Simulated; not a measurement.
# GdCuSi: which magnetic order is lowest, part 2 of 2

Does GdCuSi prefer parallel or opposed moments?

Plane-wave spin-polarised DFT; first run at PBEsol with U = 4.8 eV on Gd f; each input names its own settings.

So far, largest site moment (μB): step 2 (order 1, typed as ferro ++) 7.09; step 3 (run 2 (antiferro +−)) 7.08.

In doubt: warnings of the run leave room for a lower electronic state (step 4), so energies may not be the lowest and differences between runs may mislead.

## Step 4: Run 3 (antiferro q=(0,0,1/2) +−+−)

Level of this step: PBEsol with U = 4.8 eV on Gd f; plane-wave spin-polarised DFT, collinear, default PAW files, self-consistent single point.

Wavevectors q are in fractions of the reciprocal vectors of the first cell as typed.

This order needs a doubled cell of 12 atoms.

input.yaml reads:

```yaml
crystal:
  lattice:
    - [4.124157254, 0.0, 0.0]
    - [-2.062078627, 3.5716249512, 0.0]
    - [0.0, 0.0, 15.52178098]
  atoms:
    - { symbol: Gd, position: [0.0, 0.0, 0.0], spin: 7.0 }
    - { symbol: Gd, position: [0.0, 0.0, 0.5], spin: -7.0 }
    - { symbol: Gd, position: [0.0, 0.0, 0.25], spin: 7.0 }
    - { symbol: Gd, position: [0.0, 0.0, 0.75], spin: -7.0 }
    - { symbol: Si, position: [0.66666667, 0.33333333, 0.12476411] }
    - { symbol: Si, position: [0.66666667, 0.33333333, 0.62476411] }
    - { symbol: Si, position: [0.33333333, 0.66666667, 0.37523589] }
    - { symbol: Si, position: [0.33333333, 0.66666667, 0.87523589] }
    - { symbol: Cu, position: [0.33333333, 0.66666667, 0.1250439] }
    - { symbol: Cu, position: [0.33333333, 0.66666667, 0.6250439] }
    - { symbol: Cu, position: [0.66666667, 0.33333333, 0.3749561] }
    - { symbol: Cu, position: [0.66666667, 0.33333333, 0.8749561] }
magnetization:
  spin_polarized: true
kpoints:
  mp_grid: { grid: [10, 10, 3] }
hamiltonian:
  xc: pbesol
  hubbard:
    sites: [{ species: Gd, l: f, u_eff: 4.8 }]
    projectors: ortho-atomic
scf:
  occupations: { method: fermi_dirac, width: 0.15 }
checkpoint:
  write: ground.run
  compress: false
  write_wavefunctions: false
  write_every: 100000
```

The run is started by

```console
dft run input.yaml --threads 4 --pin off --max-ram 8192MiB --backend cpu --events-out ev --progress --plain --runs-dir out
```

Numbers of over 12 decimals in the logs are rounded to 6 here.

The program printed:

```text
[...]
Crystal: 12 atoms, lattice volume = 228.635 Å³
Basis set: ecut = 420 eV, 4407 PW (Γ)
Bands: 118, of which v1, the nominal top of the filled ones, is band 82 counted from 1 (81 counted from 0)
Symmetry: 6 space group operations
[...]
k-points: 36 of 300 (time reversal used)
[...]
Free energy (F): -65760.655831 eV
[...]
Internal energy: -65760.226285 eV  (E = F + TS)
E sigma→0 (E₀):  -65760.441058 eV
Entropy (-TS):   -0.429546 eV (-35.795 meV/atom)
Fermi energy:    12.759296 eV
[...]
Occupation matrices written to <dir>
[key lines of the parts left out:]
SCF converged after 24 iterations (12 of them in the search for the orbital order of the open f shells)
Magnetization: -0.0000 μB (82.0000 up, 82.0000 down)
```

Elapsed: 3.9 min, on 4 threads of Arm Neoverse V1, shared host; peak memory 2.3 GiB; 15 min of CPU time.

Site moment by atom:

| atom | site moment (μB) |
| --- | --- |
| Gd1 | 7.09 |
| Gd2 | -7.09 |
| Gd3 | 7.09 |
| Gd4 | -7.09 |
| Si5 | -0.03 |
| Si6 | 0.03 |
| Si7 | 0.00 |
| Si8 | 0.00 |
| Cu9 | 0.00 |
| Cu10 | 0.00 |
| Cu11 | 0.00 |
| Cu12 | 0.00 |

The run ends antiferromagnetic, with moments up to 7.09 μB, 1.30 meV an atom above the first run in free energy.

## Step 5: Run 4 (antiferro q=(0,1/2,1/2) +−+−)

This order needs a doubled cell of 12 atoms.

This run holds the same structure in another cell (b 4.124 → 8.248 Å, c 15.522 → 8.789 Å, α 90.0 → 62.0°, β 90.0 → 103.6°).

input.yaml, the sections that differ from step 4:

```yaml
crystal:
  lattice:
    - [4.124157254, 0.0, 0.0]
    - [-4.124157254, 7.1432499024, 0.0]
    - [-2.062078627, 3.5716249512, 7.76089049]
  atoms:
    - { symbol: Gd, position: [0.0, 0.0, 0.0], spin: 7.0 }
    - { symbol: Gd, position: [0.0, 0.5, 0.0], spin: -7.0 }
    - { symbol: Gd, position: [0.0, 0.75, 0.5], spin: 7.0 }
    - { symbol: Gd, position: [0.0, 0.25, 0.5], spin: -7.0 }
    - { symbol: Si, position: [0.66666667, 0.041902555, 0.24952822] }
    - { symbol: Si, position: [0.66666667, 0.541902555, 0.24952822] }
    - { symbol: Si, position: [0.33333333, 0.958097445, 0.75047178] }
    - { symbol: Si, position: [0.33333333, 0.458097445, 0.75047178] }
    - { symbol: Cu, position: [0.33333333, 0.208289435, 0.2500878] }
    - { symbol: Cu, position: [0.33333333, 0.708289435, 0.2500878] }
    - { symbol: Cu, position: [0.66666667, 0.791710565, 0.7499122] }
    - { symbol: Cu, position: [0.66666667, 0.291710565, 0.7499122] }
kpoints:
  mp_grid: { grid: [10, 5, 10] }
# magnetization, hamiltonian, scf, checkpoint: as in step 4
```

The program printed:

```text
band count auto-derived: 118 (N_el = 164.0; filled up to band 82; 116 by the electrons, moments and atoms)
Engine: dft, aarch64-unknown-linux-gnu
Pseudopotentials: kind: paw
Pseudopotential: Gd, paw, valence charge 18, recommended cutoff 420 eV (normal), Gd.paw
Pseudopotential: Si, paw, valence charge 4, recommended cutoff 420 eV (normal), Si.paw
Pseudopotential: Cu, paw, valence charge 19, recommended cutoff 420 eV (normal), Cu.paw
Functional definition: PBEsol
  exchange = pbesol_x
  correlation = pbesol_c
Crystal: 12 atoms, lattice volume = 228.635 Å³
[...]
SCF iter   6: F=—  HF=-65761.272451 eV  |F-HF|=—  |Δ(HF+E_count)|=    2.23e0  Δρ=2.38e-2 (↑2.38e-2 ↓2.38e-2)  dr2=3.69e0  dr2_m=6.53e-3  M=-0.000 μB ∫|m|=29.045 μB  β_m=0.55  ethr=5.26e-4  ⟨swp⟩=3.0  Hψ=75883  notcnv=0
SCF iter   7: F=—  HF=-65760.851084 eV  |F-HF|=—  |Δ(HF+E_count)|=   4.21e-1  Δρ=1.33e-2 (↑1.33e-2 ↓1.33e-2)  dr2=1.27e0  dr2_m=5.69e-4  M=-0.000 μB ∫|m|=29.037 μB  β_m=0.78  ethr=5.26e-4  ⟨swp⟩=2.0  Hψ=49428  notcnv=0
SCF iter   8: F=—  HF=-65760.682265 eV  |F-HF|=—  |Δ(HF+E_count)|=   1.69e-1  Δρ=4.41e-3 (↑4.41e-3 ↓4.41e-3)  dr2=1.75e-1  dr2_m=3.71e-4  M=-0.000 μB ∫|m|=29.082 μB  β_m=0.58  ethr=5.26e-4  ⟨swp⟩=2.0  Hψ=45784  notcnv=0
```

The job ended after 6.5 min (4 threads; peak memory 6.2 GiB).

Residual by cycle:

cycle, log10 residual and a bar from the least value:
```
        1        3.1 ##############################
        2        2.2 #######################
        3        1.7 ###################
        4       -0.1 #####
        5        1.1 ###############
        6        0.6 ##########
        7        0.1 #######
        8       -0.8
```

The run was cut off at its time limit.

After 8 cycles the residual stands at 0.17.

## Step 6: Energies of the orders

Lowest of the starts tried; no proof of the ground state. Ranking, by row:

| typed order | final state | order kept | energy over the lowest (meV an atom) | energy (meV a magnetic atom) | largest moment (μB) | net moment (μB a cell) | atoms |
| --- | --- | --- | --- | --- | --- | --- | --- |
| ferro ++ | ferromagnetic | yes | 0 | 0 | 7.094 | 14.44 | 6 |
| antiferro q=(0,0,1/2) +-+- | antiferromagnetic | yes | 1.303 | 3.908 | 7.09 | 0 | 12 |
| antiferro +- | antiferromagnetic | yes | 2.35 | 7.051 | 7.083 | -0.002 | 6 |

## Step 7: Do the couplings give these energies?

Couplings from a run on the lowest state (constrained moments), the nearest shells, then any above a tenth of the largest J:

| pair | distance (Å) | mean J (meV) | range within the shell (meV) |
| --- | --- | --- | --- |
| Gd–Gd | 3.88 | 0.403 | 0 |
| Gd–Gd | 4.12 | 0.211 | 0.014 |
| Gd–Gd | 5.66 | 0.0556 | 0 |
| Gd–Gd | 7.14 | -0.157 | 0 |
| Gd–Gd | 7.76 | 0.0568 | 0 |
| Gd–Gd | 8.13 | 0.129 | 0 |
| Gd–Gd | 8.25 | 0.0185 | 0 |
| Gd–Gd | 8.79 | 0.0152 | 0 |
| Gd–Gd | 10.55 | -0.0118 | 0.089 |

With E = −Σ J e·e over ordered pairs, summed pair by pair out to 11.58 Å, the orders cost (meV a magnetic atom):

| typed order | self-consistent | from the couplings |
| --- | --- | --- |
| ferro ++ | 0.0 | 0.0 |
| antiferro q=(0,0,1/2) +-+- | 3.9 | 3.2 |
| antiferro +- | 7.1 | 6.0 |

## Step 8: What came out

* lowest state found: ferromagnetic (typed ferro ++)
* largest site moment in that state: 7.09 μB
* net moment a cell in that state: 14.4 μB
* next state: antiferromagnetic, 3.91 meV a magnetic atom higher

In words: Of the runs that finished, the ferromagnetic state from the start «ferro ++» lies lowest, with moments up to 7.09 μB, 3.9 meV a magnetic atom below the next, an antiferromagnetic state. The moments on Gd change by no more than 1 % between the orders, so they keep their size. The couplings rank the orders as the self-consistent runs do; the largest miss is 1.05 meV, on an order at 7.05 meV. Not in the ranking, since the run did not finish: «antiferro q=(0,1/2,1/2) +−+−». These are free energies at a smearing of 0.15 eV; extrapolated to zero width the step to the next state is 3.10 meV a magnetic atom.

To bear in mind: Only free energies at a smearing of 0.15 eV are compared; with states at the Fermi level the differences shift at zero width. Only 3 distinct end states were reached, which is no proof of the ground state: further patterns and wavevectors are not in the ranking. The cell is a computed entry of a database, at its computed volume; whether it is the phase that this substance takes at low temperature was not checked, so the results belong to this structure alone. The 4f shell is half filled, so it carries no orbital moment to first order.

[Logs and program files are shortened in this print: banners, set-up blocks, solver, clock and traceback lines can be left out without a mark of their own.]

[Logs are printed without paths, hosts, clocks, repeated set-up lines and the standing remarks that a program may print on its own settings, such as how far it seeks lower states.]

[Hosts, paths, dates, database ids (printed as entryN), source tags and the programs' standing remarks are cut or masked in the printed files.]

[Where a cell is said to come from a database of computed structures, the database is the Materials Project.]
